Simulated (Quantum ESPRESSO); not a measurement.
# Angle-resolved view of monolayer T-SnS2

Aim: the bands that angle-resolved photoemission would see on monolayer T-SnS2, and the vacuum level.

Calculated with Quantum ESPRESSO 7.5; DFT, PBEsol, plane waves, ultrasoft GBRV pseudopotentials, scalar-relativistic, in the first sound run; inputs show where later runs differ.

**1. The structure**

The cell holds 3 atoms: 2 S and 1 Sn. Its edges and angles: a = 3.639 Å, b = 3.639 Å, c = 17.934 Å, α = 90.0°, β = 90.0°, γ = 120.0°. It derives from SnS2. How the cell was made: sheets cut from a layered crystal; 1 sheet. Regions: L1, 1 atom (1 S); L2, 1 atom (1 Sn); L3, 1 atom (1 S). Vacuum lies along c.

**2. Relaxation**

The cut or typed positions aren't at rest, and spectra shift with geometry, so the relaxation comes first. A dispersion term is on.

relax.in

```
&control
  calculation = 'relax'
  prefix = 'pes'
  outdir = './tmp'
  pseudo_dir = './pp'
  tprnfor = .true.
  nstep = 45
  forc_conv_thr = 0.00117
/
&system
  ibrav = 0
  nat = 3
  ntyp = 2
  ecutwfc = 40.0
  ecutrho = 200.0
  occupations = 'smearing'
  nbnd = 21
  smearing = 'fd'
  degauss = 0.00147
  vdw_corr = 'dft-d3'
  dftd3_version = 4
/
&electrons
  conv_thr = 1.8e-08
  mixing_beta = 0.3
  electron_maxstep = 120
  mixing_mode = 'local-TF'
/
&ions
/
ATOMIC_SPECIES
S 32.0600 s_pbesol_v1.4.uspp.F.UPF
Sn 118.7100 sn_pbesol_v1.4.uspp.F.UPF
CELL_PARAMETERS angstrom
 3.639000000 0.000000000 0.000000000
 -1.819500000 3.151466444 0.000000000
 0.000000000 0.000000000 17.934000000
ATOMIC_POSITIONS crystal
S 0.333333333 0.666666667 0.581799933
Sn 0.000000000 0.000000000 0.500000000
S 0.666666667 0.333333333 0.418200067
K_POINTS automatic
6 6 1 0 0 0
```

The run is started by

```bash
$ OMP_NUM_THREADS=1 mpirun -n 4 pw.x -nk 4 -in relax.in > relax.out
```

Output:

```text
Program PWSCF v.7.5 starts

     This program is part of the open-source Quantum ESPRESSO suite
     for quantum simulation of materials; please cite
         "P. Giannozzi et al., J. Phys.:Condens. Matter 21 395502 (2009);
         "P. Giannozzi et al., J. Phys.:Condens. Matter 29 465901 (2017);
         "P. Giannozzi et al., J. Chem. Phys. 152 154105 (2020);
          URL
     in publications or presentations arising from this work. More details at

     Parallel version (MPI & OpenMP), running on       4 processor cores
     Number of MPI processes:                 4
     Threads/MPI process:                     1

     MPI processes distributed on     1 nodes
     31175 MiB available memory on the printing compute node when the environment starts

     Current dimensions of program PWSCF are:
     Max number of different atomic species (ntypx) = 10
     Max number of k-points (npk) =  40000
     Max angular momentum in pseudopotentials (lmaxx) =  4
     Message from routine setup:
     using ibrav=0 with symmetry is DISCOURAGED, use correct ibrav instead

     K-points division:     npool     =       4
     Subspace diagonalization in iterative solution of the eigenvalue problem:
     a serial algorithm will be used

     G-vector sticks info
     --------------------
     sticks:   dense  smooth     PW     G-vecs:    dense   smooth      PW
     Sum         649     511    163                66345    47399    7833

     Using Slab Decomposition

     bravais-lattice index     =            0
     lattice parameter (alat)  =       6.8767  a.u.
     unit-cell volume          =    1387.9330 (a.u.)^3
     number of atoms/cell      =            3
     number of atomic types    =            2
     number of electrons       =        26.00
     number of Kohn-Sham states=           21
     kinetic-energy cutoff     =      40.0000  Ry
     charge density cutoff     =     200.0000  Ry
     scf convergence threshold =      1.8E-08
     mixing beta               =       0.3000
     number of iterations used =            8  local-TF  mixing
     energy convergence thresh.=      1.0E-04
     force convergence thresh. =      1.2E-03
     Exchange-correlation= SLA  PW   PSX  PSC
                           (   1   4  10   8   0   0   0)
     nstep                     =           45

     celldm(1)=   6.876713  celldm(2)=   0.000000  celldm(3)=   0.000000
     celldm(4)=   0.000000  celldm(5)=   0.000000  celldm(6)=   0.000000

     crystal axes: (cart. coord. in units of alat)
               a(1) = (   1.000000   0.000000   0.000000 )
               a(2) = (  -0.500000   0.866025   0.000000 )
               a(3) = (   0.000000   0.000000   4.928277 )

     reciprocal axes: (cart. coord. in units 2 pi/alat)
               b(1) = (  1.000000  0.577350 -0.000000 )
               b(2) = (  0.000000  1.154701  0.000000 )
               b(3) = (  0.000000 -0.000000  0.202911 )

     PseudoPot. # 1 for S  read from file:
     ./pp/s_pbesol_v1.4.uspp.F.UPF
     Pseudo is Ultrasoft + core correction, Zval =  6.0
     Generated by new atomic code, or converted to UPF format
     Using radial grid of  907 points,  6 beta functions with:
                l(1) =   0
                l(2) =   0
                l(3) =   1
                l(4) =   1
                l(5) =   2
                l(6) =   2
     Q(r) pseudized with  8 coefficients,  rinner =    1.300   1.300   1.300
                                                       1.300   1.300

     PseudoPot. # 2 for Sn read from file:
     ./pp/sn_pbesol_v1.4.uspp.F.UPF
     Pseudo is Ultrasoft + core correction, Zval = 14.0
     Generated by new atomic code, or converted to UPF format
     Using radial grid of  891 points,  6 beta functions with:
                l(1) =   0
                l(2) =   0
                l(3) =   1
                l(4) =   1
                l(5) =   2
                l(6) =   2
     Q(r) pseudized with  8 coefficients,  rinner =    1.350   1.350   1.350
                                                       1.350   1.350

     atomic species   valence    mass     pseudopotential
     S                 6.00    32.06000     S ( 1.00)
     Sn               14.00   118.71000     Sn( 1.00)

     12 Sym. Ops., with inversion, found

   Cartesian axes

     site n.     atom                  positions (alat units)
         1        S      tau(   1) = (  -0.0000000   0.5773503   2.8672712  )
         2        Sn     tau(   2) = (   0.0000000   0.0000000   2.4641385  )
         3        S      tau(   3) = (   0.5000000   0.2886751   2.0610058  )

     --------------------------------------------
     DFT-D3 Dispersion Correction (3-body terms):
     --------------------------------------------
       Reference C6 values for interpolation:

         atom   Coordination number   C6
         S          0.000           268.01
         S          0.995           261.99
         S          1.990           251.62
         Sn         0.000          1255.14
         Sn         0.951          1084.09
         Sn         1.950          1010.83
         Sn         2.926           818.29
         Sn         3.912           672.20

       Values used:

         atom   Coordination number  R0_AB[au]  C6      C8
         S          3.043            3.128    251.62  12327.26
         Sn         7.122            3.957    672.20  84369.06
         S          3.043            3.128    251.62  12327.26

         Molecular C6 ( Ry / a.u.^6 ) =      3319.24

     number of k points=     7  Fermi-Dirac smearing, width (Ry)=  0.0015
                       cart. coord. in units 2pi/alat
        k(    1) = (   0.0000000   0.0000000   0.0000000), wk =   0.0555556
        k(    2) = (   0.0000000   0.1924501   0.0000000), wk =   0.3333333
        k(    3) = (   0.0000000   0.3849002   0.0000000), wk =   0.3333333
        k(    4) = (   0.0000000  -0.5773503   0.0000000), wk =   0.1666667
        k(    5) = (   0.1666667   0.2886751   0.0000000), wk =   0.3333333
        k(    6) = (   0.1666667   0.4811252   0.0000000), wk =   0.6666667
        k(    7) = (   0.3333333   0.5773503   0.0000000), wk =   0.1111111

     Dense  grid:    66345 G-vectors     FFT dimensions: (  32,  32, 160)

     Smooth grid:    47399 G-vectors     FFT dimensions: (  27,  27, 144)

     Estimated max dynamical RAM per process >     102.17 MB

     Estimated total dynamical RAM >     360.10 MB

     Initial potential from superposition of free atoms

     starting charge      24.9999, renormalised to      26.0000

     negative rho (up, down):  1.661E-04 0.000E+00
[...]
5.1656   6.0934   6.7276   6.7276   7.0262

     the Fermi energy is    -1.9955 ev

!    total energy              =    -207.05968233 Ry
     estimated scf accuracy    <          3.2E-11 Ry
     smearing contrib. (-TS)   =      -0.00000000 Ry
     internal energy E=F+TS    =    -207.05968233 Ry

     The total energy is F=E-TS. E is the sum of the following terms:
     one-electron contribution =    -772.15693445 Ry
     hartree contribution      =     392.70596958 Ry
     xc contribution           =     -59.34629578 Ry
     ewald contribution        =     231.77702037 Ry
     DFT-D3 Dispersion         =      -0.03944204 Ry

     convergence has been achieved in   6 iterations

[...]
Forces acting on atoms (cartesian axes, Ry/au):

     atom    1 type  1   force =    -0.00000000   -0.00000000    0.00124735
     atom    2 type  2   force =     0.00000000    0.00000000    0.00000000
     atom    3 type  1   force =     0.00000000    0.00000000   -0.00124735

     Total force =     0.001764     Total SCF correction =     0.000001
     Energy error            =      8.0E-06 Ry
     Gradient error          =      1.2E-03 Ry/Bohr

     number of scf cycles    =   3
     number of bfgs steps    =   2

     energy             old  =    -207.0596742959 Ry
     energy             new  =    -207.0596823283 Ry

     CASE: energy            _new < energy            _old

     new trust radius        =       0.0039041834 bohr
     new conv_thr            =       0.0000000002 Ry

ATOMIC_POSITIONS (crystal)
S                0.3333333330        0.6666666670        0.5820617522
Sn               0.0000000000       -0.0000000000        0.5000000000
S                0.6666666670        0.3333333330        0.4179382478

     XML data file
     NEW-OLD atomic charge density approx. for the potential

     negative rho (up, down):  4.388E-05 0.000E+00

     total cpu time spent up to now is       21.4 secs

     per-process dynamical memory:    57.7 Mb

     Self-consistent Calculation

     iteration #  1     ecut=    40.00 Ry     beta= 0.30
     Davidson diagonalization with overlap
     ethr =  1.00E-06,  avg # of iterations =  2.9

     Threshold (ethr) on eigenvalues was too large:
     Diagonalizing with lowered threshold

     Davidson diagonalization with overlap
     ethr =  5.80E-09,  avg # of iterations =  5.3

     negative rho (up, down):  4.365E-05 0.000E+00

     total cpu time spent up to now is       22.7 secs

     total energy              =    -207.05968873 Ry
     estimated scf accuracy    <       0.00000073 Ry

     iteration #  2     ecut=    40.00 Ry     beta= 0.30
     Davidson diagonalization with overlap
     ethr =  2.82E-09,  avg # of iterations =  1.1

     negative rho (up, down):  4.300E-05 0.000E+00

     total cpu time spent up to now is       23.4 secs

     total energy              =    -207.05968852 Ry
     estimated scf accuracy    <       0.00000045 Ry

     iteration #  3     ecut=    40.00 Ry     beta= 0.30
     Davidson diagonalization with overlap
     ethr =  1.72E-09,  avg # of iterations =  2.0

     negative rho (up, down):  4.303E-05 0.000E+00

     total cpu time spent up to now is       24.1 secs

     total energy              =    -207.05968859 Ry
     estimated scf accuracy    <          8.0E-09 Ry

     iteration #  4     ecut=    40.00 Ry     beta= 0.30
     Davidson diagonalization with overlap
     ethr =  3.06E-11,  avg # of iterations =  4.7

     negative rho (up, down):  4.301E-05 0.000E+00

     total cpu time spent up to now is       24.9 secs

     total energy              =    -207.05968859 Ry
     estimated scf accuracy    <          3.5E-09 Ry

     iteration #  5     ecut=    40.00 Ry     beta= 0.30
     Davidson diagonalization with overlap
     ethr =  1.36E-11,  avg # of iterations =  2.0

     negative rho (up, down):  4.303E-05 0.000E+00

     total cpu time spent up to now is       25.6 secs

     total energy              =    -207.05968859 Ry
     estimated scf accuracy    <          8.6E-10 Ry

     iteration #  6     ecut=    40.00 Ry     beta= 0.30
     Davidson diagonalization with overlap
     ethr =  3.32E-12,  avg # of iterations =  2.0

     negative rho (up, down):  4.381E-05 0.000E+00

     total cpu time spent up to now is       26.1 secs

     End of self-consistent calculation

          k = 0.0000 0.0000 0.0000 (  5841 PWs)   bands (ev):

[...]
2.9800   3.9031   4.0784   4.9274   6.1913

          k = 0.0000 0.1925 0.0000 (  5902 PWs)   bands (ev):

[...]
3.5892   4.2796   4.5010   5.3809   5.5793

          k = 0.0000 0.3849 0.0000 (  5944 PWs)   bands (ev):

[...]
4.1917   4.6026   5.3884   5.9294   6.4815

          k = 0.0000-0.5774 0.0000 (  5934 PWs)   bands (ev):

   -23.2456 -23.1296 -23.1272 -23.0556 -23.0527 -14.0970 -13.5076  -9.2690
    -6.9196  -4.7459  -4.5400  -2.9768  -2.7072  -0.8990   2.2704   3.7433
     3.8895   4.2241   7.1199   7.2587   7.5541

          k = 0.1667 0.2887 0.0000 (  5929 PWs)   bands (ev):

   -23.2013 -23.1426 -23.1085 -23.0937 -23.0683 -15.1335 -13.6255  -8.0630
    -5.6174  -5.2119  -3.7616  -3.2907  -2.7952   0.5131   3.1215   3.5332
     3.8977   4.8175   5.2258   5.6205   5.8822

          k = 0.1667 0.4811 0.0000 (  5948 PWs)   bands (ev):

   -23.2222 -23.1453 -23.1158 -23.0738 -23.0548 -14.1947 -13.4011  -9.1275
    -6.5634  -5.5139  -4.7283  -3.3327  -2.8171   0.0244   3.2942   3.6920
     4.3165   4.5733   6.4426   7.0144   7.0790

          k = 0.3333 0.5774 0.0000 (  5907 PWs)   bands (ev):

   -23.1862 -23.1862 -23.0889 -23.0889 -23.0619 -13.5557 -13.5557  -9.4956
    -6.1214  -6.1214  -5.7063  -3.1226  -3.1226   0.2648   3.6900   3.6900
     5.1594   6.1014   6.7333   6.7333   7.0276

     the Fermi energy is    -1.9958 ev

!    total energy              =    -207.05968859 Ry
     estimated scf accuracy    <          9.0E-11 Ry
     smearing contrib. (-TS)   =      -0.00000000 Ry
     internal energy E=F+TS    =    -207.05968859 Ry

     The total energy is F=E-TS. E is the sum of the following terms:
     one-electron contribution =    -771.76622792 Ry
     hartree contribution      =     392.51173273 Ry
     xc contribution           =     -59.34397496 Ry
     ewald contribution        =     231.57821158 Ry
     DFT-D3 Dispersion         =      -0.03943001 Ry

     convergence has been achieved in   6 iterations

     negative rho (up, down):  4.381E-05 0.000E+00

     Forces acting on atoms (cartesian axes, Ry/au):

     atom    1 type  1   force =    -0.00000000   -0.00000000    0.00035365
     atom    2 type  2   force =     0.00000000    0.00000000    0.00000000
     atom    3 type  1   force =     0.00000000    0.00000000   -0.00035365

     Total force =     0.000500     Total SCF correction =     0.000013
     Energy error            =      6.3E-06 Ry
     Gradient error          =      3.5E-04 Ry/Bohr

     bfgs converged in   4 scf cycles and   3 bfgs steps
     (criteria: energy <  1.0E-04 Ry, force <  1.2E-03 Ry/Bohr)

     End of BFGS Geometry Optimization

     Final energy             =    -207.0596885880 Ry

     File ./tmp/pes.bfgs deleted, as requested
Begin final coordinates

ATOMIC_POSITIONS (crystal)
S                0.3333333330        0.6666666670        0.5820617522
Sn               0.0000000000       -0.0000000000        0.5000000000
S                0.6666666670        0.3333333330        0.4179382478
End final coordinates

     XML data file, charge density, pseudopotentials, collected wavefunctions

     Called by init_run:

     Called by electrons:

     Called by c_bands:

     Called by *egterg:

     Called by h_psi:
                                        0.00s GPU  (     284 calls)

     General routines

     Parallel routines

=------------------------------------------------------------------------------=
   JOB DONE.
=------------------------------------------------------------------------------=
```

Elapsed: 27 s, on 4 MPI ranks of AMD EPYC 7R13 (Zen 3), shared host; 1.8 min of CPU time.

Hardly anything moved in the relaxation; the energy changed by under 0.2 meV an atom.

A gap read on the k-mesh alone can miss the band edges.

This step gave:

- free energy: -2817.1906 eV
- Fermi energy: -1.996 eV
- gap on the k-mesh: 1.538 eV

[end of part 1 of 5]

[Logs are printed without paths, hosts, clocks, repeated set-up lines and the standing remarks that a program may print on its own settings, such as how far it seeks lower states.]

[Hosts, paths, dates, database ids (printed as entryN), source tags and the programs' standing remarks are cut or masked in the printed files.]

[Maps of the electrostatic potential energy from the unnamed code leave out the sawtooth potential of an applied field or a dipole correction, so their vacuum need not be flat; work functions include it.]
